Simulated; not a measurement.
## Moving the knobs of a GW run on Ga2Se3 (Cc)

A base run on Ga2Se3 (Cc), then changed inputs.

Method: G0W0 on LDA, plane waves, PAW; PAW set soft_1.

## Step 1: Starting point

Symmetry: Cc, No. 9, monoclinic system. The conventional cell has a = 6.660 Å, b = 11.650 Å, c = 6.660 Å, α = 90.00°, β = 108.12°, γ = 90.00°. Nearest to Ga lie 4 Se at 2.32 to 2.47 Å. Ga has 4 Se at 2.34 to 2.48 Å nearest. Nearest to Se lie 3 Ga at 2.47 Å. Nearest to Se lie 3 Ga at 2.42 to 2.48 Å. Nearest to Se lie 2 Ga at 2.32 to 2.34 Å. Farther neighbours and most contacts between anions are not listed.

The cell and positions come from the Crystallography Open Database and are kept as given unless a step says otherwise.

## Step 2: The base run: 2×2×2 mesh, 557 empty bands, screening to 100 eV, PAW set soft_1 files

Now the one-shot GW correction: screening in the RPA, then the self-energy of the levels asked for. This step takes PAW set soft_1 files.

input.yaml reads:

```yaml
crystal:
  lattice:
    - [3.33, -5.825, 0.0]
    - [3.33, 5.825, 0.0]
    - [-2.0713146338, 0.0, 6.3297121331]
  atoms:
    - { symbol: Ga, position: [0.2131, 0.7267, 0.9967] }
    - { symbol: Ga, position: [0.7267, 0.2131, 0.4967] }
    - { symbol: Ga, position: [0.5798, 0.4202, 0.0] }
    - { symbol: Ga, position: [0.4202, 0.5798, 0.5] }
    - { symbol: Se, position: [0.6161, 0.1017, 0.1073] }
    - { symbol: Se, position: [0.1017, 0.6161, 0.6073] }
    - { symbol: Se, position: [0.2504, 0.414, 0.1116] }
    - { symbol: Se, position: [0.414, 0.2504, 0.6116] }
    - { symbol: Se, position: [0.9481, 0.7895, 0.1368] }
    - { symbol: Se, position: [0.7895, 0.9481, 0.6368] }
kpoints:
  mp_grid: { grid: [2, 2, 2] }
hamiltonian:
  xc: lda
  pseudopotentials: { kind: paw, paw: { folder: soft_1 }, xc_functional: pbe }
scf:
  occupations: { method: fixed }
gw:
  n_empty_bands: 557
  ecut_chi: 100
  qp_bands: [v3, c3]
  qp_kpoints: band_edges
  screening: { model: contour_deformation }
```

Run with:

```
> dft run input.yaml --threads 4 --pin off --max-ram 138240MiB --backend cuda --events-out ev --progress --plain --runs-dir out --devices 1 --max-vram 26GiB
```

Numbers of over 12 decimals in the logs are rounded to 6 here.

Log:

```text
GPUs: using 1 of 1 available (devices: 1).
Engine: dft, x86_64-unknown-linux-gnu
Pseudopotentials: kind: paw
Pseudopotential: Ga, paw, valence charge 13, recommended cutoff 420 eV (normal), soft_1/Ga.paw
Pseudopotential: Se, paw, valence charge 16, recommended cutoff 420 eV (normal), soft_1/Se.paw
Functional definition: SPW92
  exchange = slater_x
  correlation = pw_c
concurrent solve slots: 3 of 4 are kept, ahead of what memory takes: no pass of the eigensolver takes more rounds on 3
device memory: the entry about to start is reckoned to put 4.4 GiB on a device that reports 43.5 GiB free (of which the cap on the GPU budget leaves the run 26.0 GiB)
GPU FFT provider: cuFFT
GPU libraries: cuBLAS 13.8.2, cuFFT 12.4.0, cuSOLVER 12.3.4
Crystal: 10 atoms, lattice volume = 245.558 Å³
Basis set: ecut = 420 eV, 4803 PW (Γ)
Bands: 89, of which v1, the nominal top of the filled ones, is band 74 counted from 1 (73 counted from 0)
Symmetry: 2 space group operations
Space group: Cc (ITA 9), of the structure as read, at distance tolerance 6.3e-5 Å
k-points: 6 of 8
Non-local potential: Ga, projectors of the file, l = 0: 2, l = 1: 2, l = 2: 3, l = 3: 1
Non-local potential: Se, projectors of the file, l = 0: 2, l = 1: 2, l = 2: 3, l = 3: 1
PAW form: soft (Blöchl's): semilocal exchange-correlation on the pseudo side does not see the compensation charge
PAW frozen core: Ga, regenerated for the run's functional, and the local potential with it (the file was generated under x = pbe(κ = 0.804, μ = 0.219515), c = pbe(β = 0.066725))
PAW frozen core: Se, regenerated for the run's functional, and the local potential with it (the file was generated under x = pbe(κ = 0.804, μ = 0.219515), c = pbe(β = 0.066725))
PAW one-centre angular grid: Ga, 590 points (default); XC on 64 Gauss nodes
PAW one-centre angular grid: Se, 590 points (default); XC on 64 Gauss nodes
Initial density: superposition of atomic densities (chi_scale 0.1, normalization cell, long waves kept (reshape's long-wave potential 0.06 eV rms))
Initial wavefunctions: pseudopotential atomic-orbital guess
GPU buffer pool allocated for 91125 grid points (all kernels)
GPU transforms: local potential and band sums: pruned to the plane-wave sphere, on 45×45×45
Functional: x = slater, c = lda
SCF iter   1: F=—  HF=-47135.057170 eV  |F-HF|=—  |Δ(HF+E_count)|=         —  Δρ=5.39e-2  dr2=6.34e0  ethr=3.10e-3  ⟨swp⟩=4.3  Hψ=1639  notcnv=0  defer=77
preconditioner: auto → Resta (q_TF=auto, 2.508 Å⁻¹)  ε∞=3.1  [insulator: Δε(μ)=0.953 eV  Ē_g=15.196 eV  n_scr=64 (ndim 8)  ℏωp=22.2 eV  f_vac=0.016  ε∞_Penn≈3.1]
SCF iter   2: F=—  HF=-47133.235446 eV  |F-HF|=—  |Δ(HF+E_count)|=    1.82e0  Δρ=2.22e-2  dr2=8.97e-1  ethr=3.10e-3  ⟨swp⟩=2.0  Hψ=908  notcnv=0  defer=68
[...]
NSCF: frozen V_eff on 1 k-points
SCF converged after 10 iterations
Free energy (F): -47132.699844 eV
Harris-Foulkes:  -47132.699844 eV  (|F-HF|=4.51e-10)
Internal energy: -47132.699844 eV  (E = F + TS)
E sigma→0 (E₀):  -47132.699844 eV
Fermi energy:    6.523452 eV
--- Per-component energies (eV) ---
  E_band       = -2747.432410
  E_kinetic    = 1114.520836
  E_local      = -23004.440634  (includes V_loc(G=0)·N_el)
  E_nonlocal   = -2465.098676
  E_hartree    = 12593.875420
  E_xc         = -758.751613
  E_vxc        = -766.461892  (∫ρ·V_xc dr)
  E_paw        = -19941.185069  (= ΣΔE_a)
  E_vpaw       = -2813.701982  (= ΣTr[D̂ρ^β])
  E_aug_tail   = -0.003135  (compensation charges beyond the density's cutoff)
  E_ewald      = -14691.835058
  E_core_change = 20.218085  (= ΣΔE_core)
  E_smearing   = -0.000000  (= −TS)
  E_closure    = -0.000000  (closes the sum)
  Σ components = -47132.699844   (vs F -47132.699844, Δ=0.00e0)
--- Band table (eV; the first three rows and the last of 6) ---
  k-point 0: bands = [... 70 lower, 5.5340, 6.0110, 6.3323, 6.5235, 7.5012, 8.1169, 8.9130, 9.3768, ... 11 higher]
  k-point 1: bands = [... 70 lower, 5.5777, 5.5777, 6.1077, 6.1077, 8.5353, 8.5353, 9.1811, 9.1811, ... 11 higher]
  k-point 2: bands = [... 70 lower, 4.8549, 5.0578, 5.5858, 6.3303, 8.8471, 9.0005, 9.1041, 9.6574, ... 11 higher]
  k-point 5: bands = [... 70 lower, 4.7636, 4.7636, 5.6638, 5.6638, 9.0590, 9.0590, 9.2421, 9.2421, ... 11 higher]
--- G₀W₀: contour deformation, 7 samples at zero and on the imaginary axis and 1 off it, 8 q-points, 557 empty bands' worth ---
  eigenvalues of the whole cell's RPA ε∞ on this k-mesh (on a slab, of 1 + 4πα/V) = 13.1697, 15.1632, 20.5137; static W/v taken at q = 0 is 0.062206
  bands read: the sum over 631 bands ends inside a degenerate multiplet in 2 slots, whose members it reads at an even weight; the widest, k=1: bands 631 to 632 (counted from 1) at 1/2 each
  gw.qp_kpoints: band_edges: 6 of 6 stored k-points solved, in 1 pass; an edge of the gap read off the rows below is read off those points alone
    ik  band        ε_KS         Σx   Σc(E_QP)       V_xc       Z   E_QP_lin       E_QP  E_QP is
     0    72      6.0110   -18.5813     1.9168   -16.3620  0.7322     5.7048     5.7086  root
     0    73      6.3323   -18.2063     1.9782   -15.9099  0.7265     6.0097     6.0142  root
     0    74      6.5235   -18.0978     2.0345   -15.7292  0.7242     6.1843     6.1894  root
     0    75      7.5012   -10.3650    -3.8674   -14.8601  0.7525     8.1492     8.1289  root
     0    76      8.1169    -9.6685    -3.9631   -14.2182  0.7513     8.7210     8.7036  root
     0    77      8.9130    -8.3606    -4.1898   -13.0355  0.7502     9.4097     9.3981  root
     1    72      5.5777   -18.1804     2.0332   -15.8281  0.7280     5.2542     5.2586  root
     1    73      6.1077   -17.8183     2.1344   -15.3366  0.7202     5.7546     5.7605  root
[...]
5    74      5.6638   -17.0760     2.3019   -14.4064  0.7073     5.2887     5.2961  root
     5    75      9.0590    -9.4033    -4.1140   -14.0673  0.7474     9.6247     9.6090  root
     5    76      9.0590    -9.4033    -4.1140   -14.0673  0.7474     9.6247     9.6090  root
     5    77      9.2421   -10.3396    -4.1430   -15.0617  0.7405     9.8391     9.8213  root
```

The job ended after 14 s (1 × NVIDIA H100 80GB HBM3 (shared by 3 runs) with 4 threads of AMD EPYC 7R13 (Zen 3), shared host; peak memory 1.8 GiB; 19 s of CPU time).

This step gave:

| Quantity | Value |
| --- | --- |
| bands summed | 631 |
| RPA ε∞ on this mesh (eigenvalues) | 13.17, 15.16, 20.51 |
| plane waves in the screening matrix | 577 |
| q-points in the mesh | 8 |
| G0W0 gap on the mesh | 1.939 eV |
| k of the valence top | 0, 0, 0 |
| k of the conduction bottom | 0, 0, 0 |
| starting gap on the mesh | 0.9778 eV |
| Z at the valence top | 0.7242 |
| Z at the conduction bottom | 0.7525 |
| least direct G0W0 gap on the computed points | 1.939 eV |

The gap on the mesh goes from 0.98 eV to 1.94 eV, a correction of +0.96 eV. Between the two edge states, bare exchange in place of the xc potential would open the gap by 6.86 eV, and correlation takes back 5.90 eV.

## Step 3: Variant: potentials

Other atomic data (norm-conserving) test the pseudisation: the cutoff goes from 420 to 1170.09 eV, with the same valence electrons.

This step: G0W0 on LDA, plane waves, norm-conserving pseudopotentials.

Changes to input.yaml since step 2:

```diff
@@ -20,3 +20,3 @@
   xc: lda
-  pseudopotentials: { kind: paw, paw: { folder: soft_1 }, xc_functional: pbe }
+  pseudopotentials: { kind: nc }
 scf:
```

Log:

```text
GPUs: using 1 of 1 available (devices: 1).
[...]
GPU FFT provider: cuFFT
GPU libraries: cuBLAS 13.8.2, cuFFT 12.4.0, cuSOLVER 12.3.4
Crystal: 10 atoms, lattice volume = 245.558 Å³
Basis set: ecut = 1170.089609 eV, 22351 PW (Γ)
Bands: 89, of which v1, the nominal top of the filled ones, is band 74 counted from 1 (73 counted from 0)
[... 1 set-up line as in the run before ...]
[...]
k-points: 6 of 8
[...]
GPU buffer pool allocated for 421875 grid points (all kernels)
[...]
SCF iter   1: F=—  HF=-28104.792752 eV  |F-HF|=—  |Δ(HF+E_count)|=         —  Δρ=4.74e-2  dr2=7.59e0  ethr=3.10e-3  ⟨swp⟩=5.0  Hψ=1659  notcnv=0  defer=74
[...]
SCF iter   8: F=-28102.141989 eV  HF=-28102.141988 eV  |F-HF|=1.37e-8  |Δ(HF+E_count)|=   7.11e-7  Δρ=7.72e-6  dr2=7.18e-8  ethr=6.76e-11  ⟨swp⟩=11.8  Hψ=3136  notcnv=0
SCF 1 converged in 8 iterations: F = -28102.141989 eV  dr2 = 7.18e-8
[...]
0    72      6.9520   -18.6022     1.9361   -16.3880  0.7316     6.6707     6.6739  root
     0    73      7.2742   -18.2303     1.9982   -15.9381  0.7260     6.9764     6.9802  root
     0    74      7.4640   -18.1245     2.0546   -15.7594  0.7237     7.1492     7.1535  root
     0    75      8.4292   -10.4233    -3.8453   -14.9243  0.7520     9.1087     9.0850  root
     0    76      9.0439    -9.7150    -3.9471   -14.2783  0.7507     9.6804     9.6601  root
     0    77      9.8495    -8.3926    -4.1823   -13.0804  0.7495    10.3682    10.3551  root
     1    72      6.5188   -18.1945     2.0513   -15.8471  0.7274     6.2189     6.2228  root
     1    73      7.0496   -17.8401     2.1525   -15.3630  0.7196     6.7199     6.7251  root
[...]
5    74      6.6052   -17.0909     2.3175   -14.4261  0.7066     6.2513     6.2580  root
     5    75      9.9894    -9.4509    -4.1015   -14.1304  0.7467    10.5856    10.5674  root
     5    76      9.9894    -9.4509    -4.1015   -14.1304  0.7467    10.5856    10.5674  root
     5    77     10.1755   -10.4017    -4.1286   -15.1406  0.7398    10.8069    10.7859  root
[key lines of the parts left out:]
SCF converged after 8 iterations
Free energy (F): -28102.141989 eV
Fermi energy:    7.463983 eV
```

The job ended after 32 s (1 × NVIDIA H100 80GB HBM3 (shared by 3 runs) with 4 threads; peak memory 3.6 GiB).

The G0W0 gap on the mesh is 1.931 eV.

Against the base:

| setting | base | variant |
| --- | --- | --- |
| files | PAW set soft_1 | norm-conserving |

| quantity | variant | base |
| --- | --- | --- |
| starting gap on the mesh | 0.965 | 0.978 |
| G0W0 gap on the mesh | 1.931 | 1.939 |
| least direct G0W0 gap on the computed points | 1.931 | 1.939 |
| Z at the valence top | 0.724 | 0.724 |
| Z at the conduction bottom | 0.752 | 0.753 |

## Step 4: Variant: potentials

This step: G0W0 on LDA, plane waves, PAW.

Changes to input.yaml since step 3:

```diff
@@ -20,3 +20,3 @@
   xc: lda
-  pseudopotentials: { kind: nc }
+  pseudopotentials: { kind: paw, source: dft }
 scf:
```

Log:

```text
GPUs: using 1 of 1 available (devices: 1).
[...]
GPU FFT provider: cuFFT
GPU libraries: cuBLAS 13.8.2, cuFFT 12.4.0, cuSOLVER 12.3.4
Crystal: 10 atoms, lattice volume = 245.558 Å³
Basis set: ecut = 1020 eV, 18225 PW (Γ)
Bands: 108, of which v1, the nominal top of the filled ones, is band 90 counted from 1 (89 counted from 0)
[... 1 set-up line as in the run before ...]
[...]
k-points: 6 of 8
[...]
GPU buffer pool allocated for 512000 grid points (all kernels)
[...]
SCF iter   1: F=—  HF=-65662.337654 eV  |F-HF|=—  |Δ(HF+E_count)|=         —  Δρ=9.20e-2  dr2=1.69e1  ethr=3.10e-3  ⟨swp⟩=5.0  Hψ=2021  notcnv=0  defer=88
[...]
SCF iter  10: F=-65656.855422 eV  HF=-65656.855422 eV  |F-HF|=2.27e-8  |Δ(HF+E_count)|=   7.03e-8  Δρ=5.87e-6  dr2=3.80e-8  ethr=5.56e-11  ⟨swp⟩=11.3  Hψ=3461  notcnv=0
SCF 1 converged in 10 iterations: F = -65656.855422 eV  dr2 = 3.80e-8
[...]
0    88      7.2551   -18.5827     1.9172   -16.3621  0.7323     6.9479     6.9517  root
     0    89      7.5764   -18.2075     1.9779   -15.9100  0.7267     7.2523     7.2568  root
     0    90      7.7673   -18.0990     2.0340   -15.7292  0.7244     7.4264     7.4315  root
     0    91      8.7460   -10.3692    -3.8673   -14.8637  0.7526     9.3933     9.3733  root
     0    92      9.3592    -9.6800    -3.9627   -14.2323  0.7514     9.9661     9.9487  root
     0    93     10.1568    -8.3713    -4.1896   -13.0485  0.7503    10.6561    10.6444  root
     1    88      6.8219   -18.1820     2.0331   -15.8287  0.7281     6.4973     6.5018  root
     1    89      7.3515   -17.8192     2.1337   -15.3364  0.7203     6.9965     7.0024  root
[...]
5    90      6.9069   -17.0765     2.3011   -14.4058  0.7073     6.5299     6.5373  root
     5    91     10.3014    -9.4171    -4.1136   -14.0837  0.7475    10.8701    10.8544  root
     5    92     10.3014    -9.4171    -4.1136   -14.0837  0.7475    10.8701    10.8544  root
     5    93     10.4856   -10.3535    -4.1434   -15.0785  0.7405    11.0850    11.0671  root
[key lines of the parts left out:]
SCF converged after 10 iterations
Free energy (F): -65656.855422 eV
Fermi energy:    7.767320 eV
```

Elapsed: 33 s, on 1 × NVIDIA H100 80GB HBM3 (shared by 3 runs) with 4 threads; peak memory 3.3 GiB; 57 s of CPU time.

The G0W0 gap on the mesh is 1.942 eV.

Against the base:

| setting | base | variant |
| --- | --- | --- |
| files | PAW set soft_1 | hard PAW |

| quantity | variant | base |
| --- | --- | --- |
| starting gap on the mesh | 0.979 | 0.978 |
| G0W0 gap on the mesh | 1.942 | 1.939 |
| least direct G0W0 gap on the computed points | 1.942 | 1.939 |
| Z at the valence top | 0.724 | 0.724 |
| Z at the conduction bottom | 0.753 | 0.753 |

## Step 5: Variant: frequency model

A plasmon pole stands in for the full frequency dependence of the screening; this run shows what that costs in accuracy.

This step: G0W0 on LDA, plane waves, PAW; PAW set soft_1.

Changes to input.yaml since step 4:

```diff
@@ -20,3 +20,3 @@
   xc: lda
-  pseudopotentials: { kind: paw, source: dft }
+  pseudopotentials: { kind: paw, paw: { folder: soft_1 }, xc_functional: pbe }
 scf:
@@ -28,2 +28,2 @@
   qp_kpoints: band_edges
-  screening: { model: contour_deformation }
+  screening: { model: godby_needs }
```

Log:

```text
GPUs: using 1 of 1 available (devices: 1).
[...]
GPU FFT provider: cuFFT
GPU libraries: cuBLAS 13.8.2, cuFFT 12.4.0, cuSOLVER 12.3.4
Crystal: 10 atoms, lattice volume = 245.558 Å³
Basis set: ecut = 420 eV, 4803 PW (Γ)
Bands: 89, of which v1, the nominal top of the filled ones, is band 74 counted from 1 (73 counted from 0)
[... 1 set-up line as in the run before ...]
[...]
k-points: 6 of 8
[...]
GPU buffer pool allocated for 91125 grid points (all kernels)
[...]
SCF iter   1: F=—  HF=-47135.057170 eV  |F-HF|=—  |Δ(HF+E_count)|=         —  Δρ=5.39e-2  dr2=6.34e0  ethr=3.10e-3  ⟨swp⟩=4.3  Hψ=1639  notcnv=0  defer=77
[...]
SCF iter  10: F=-47132.699844 eV  HF=-47132.699844 eV  |F-HF|=4.51e-10  |Δ(HF+E_count)|=   5.38e-8  Δρ=2.41e-6  dr2=1.31e-8  ethr=6.76e-11  ⟨swp⟩=10.3  Hψ=2470  notcnv=0
SCF 1 converged in 10 iterations: F = -47132.699844 eV  dr2 = 1.31e-8
[...]
0    72      6.0110   -18.5813     1.9087   -16.3620  0.7811     5.6998     5.7005  root
     0    73      6.3323   -18.2063     1.9619   -15.9099  0.7793     5.9971     5.9978  root
     0    74      6.5235   -18.0978     2.0144   -15.7292  0.7785     6.1683     6.1692  root
     0    75      7.5012   -10.3650    -3.8015   -14.8601  0.7953     8.1977     8.1948  root
     0    76      8.1169    -9.6685    -3.9119   -14.2182  0.7958     8.7573     8.7547  root
     0    77      8.9130    -8.3606    -4.1592   -13.0355  0.7975     9.4306     9.4287  root
     1    72      5.5777   -18.1804     2.0130   -15.8281  0.7800     5.2376     5.2384  root
     1    73      6.1077   -17.8183     2.1017   -15.3366  0.7778     5.7267     5.7277  root
[...]
5    74      5.6638   -17.0760     2.2361   -14.4064  0.7758     5.2288     5.2303  root
     5    75      9.0590    -9.4033    -4.0622   -14.0673  0.7948     9.6633     9.6608  root
     5    76      9.0590    -9.4033    -4.0622   -14.0673  0.7948     9.6633     9.6608  root
     5    77      9.2421   -10.3396    -4.0693   -15.0617  0.7905     9.8979     9.8950  root
[key lines of the parts left out:]
SCF converged after 10 iterations
Free energy (F): -47132.699844 eV
Fermi energy:    6.523452 eV
```

Run time: 22 s. Hardware: 1 × NVIDIA H100 80GB HBM3 (shared by 3 runs) with 4 threads; peak memory 1.8 GiB; 41 s of CPU time.

The G0W0 gap on the mesh is 2.026 eV.

Against the base:

| setting | base | variant |
| --- | --- | --- |
| frequency model | contour deformation | plasmon pole |

| quantity | variant | base |
| --- | --- | --- |
| starting gap on the mesh | 0.978 | 0.978 |
| G0W0 gap on the mesh | 2.026 | 1.939 |
| least direct G0W0 gap on the computed points | 2.026 | 1.939 |
| Z at the valence top | 0.779 | 0.724 |
| Z at the conduction bottom | 0.795 | 0.753 |

## Step 6: Results

```json
{
 "base": "1.94 eV, 14 s",
 "potentials": "1.94 eV, 33 s",
 "frequency model": "2.03 eV, 22 s"
}
```

Potentials: the gap moves by −0.01 eV and the time by a factor of 2.3 (the plane-wave cutoff goes from 420 to 1170.09 eV). Potentials: the gap moves by +0.002 eV and the time by a factor of 2.4 (the plane-wave cutoff goes from 420 to 1020 eV). Frequency model: the gap moves by +0.09 eV. All runs here use a coarse mesh and modest cutoffs; they test settings and are not final values. The 2×2×2 mesh is coarse for this cell (its supercell is 13 Å along the shortest edge). The RPA ε∞ on it, from the LDA start, is 13.17, 15.16 and 20.51; such meshes misread the long-range screening, most where the gap is narrow. The many-body steps are scalar-relativistic: spin-orbit coupling is not in them.

[Paths, hosts, dates, memory and timing lines, banners, echoed tables and standing remarks are left out of the program output.]

[Logs are printed without paths, hosts, clocks, repeated set-up lines and the standing remarks that a program may print on its own settings, such as how far it seeks lower states.]

[Runs of the session that timed out or met a known fault of the program may be left out.]

[Cells called generated may have been cut or substituted from an entry of the Crystallography Open Database or the Materials Project.]

[Hosts, paths, dates, database ids (printed as entryN), source tags and the programs' standing remarks are cut or masked in the printed files.]
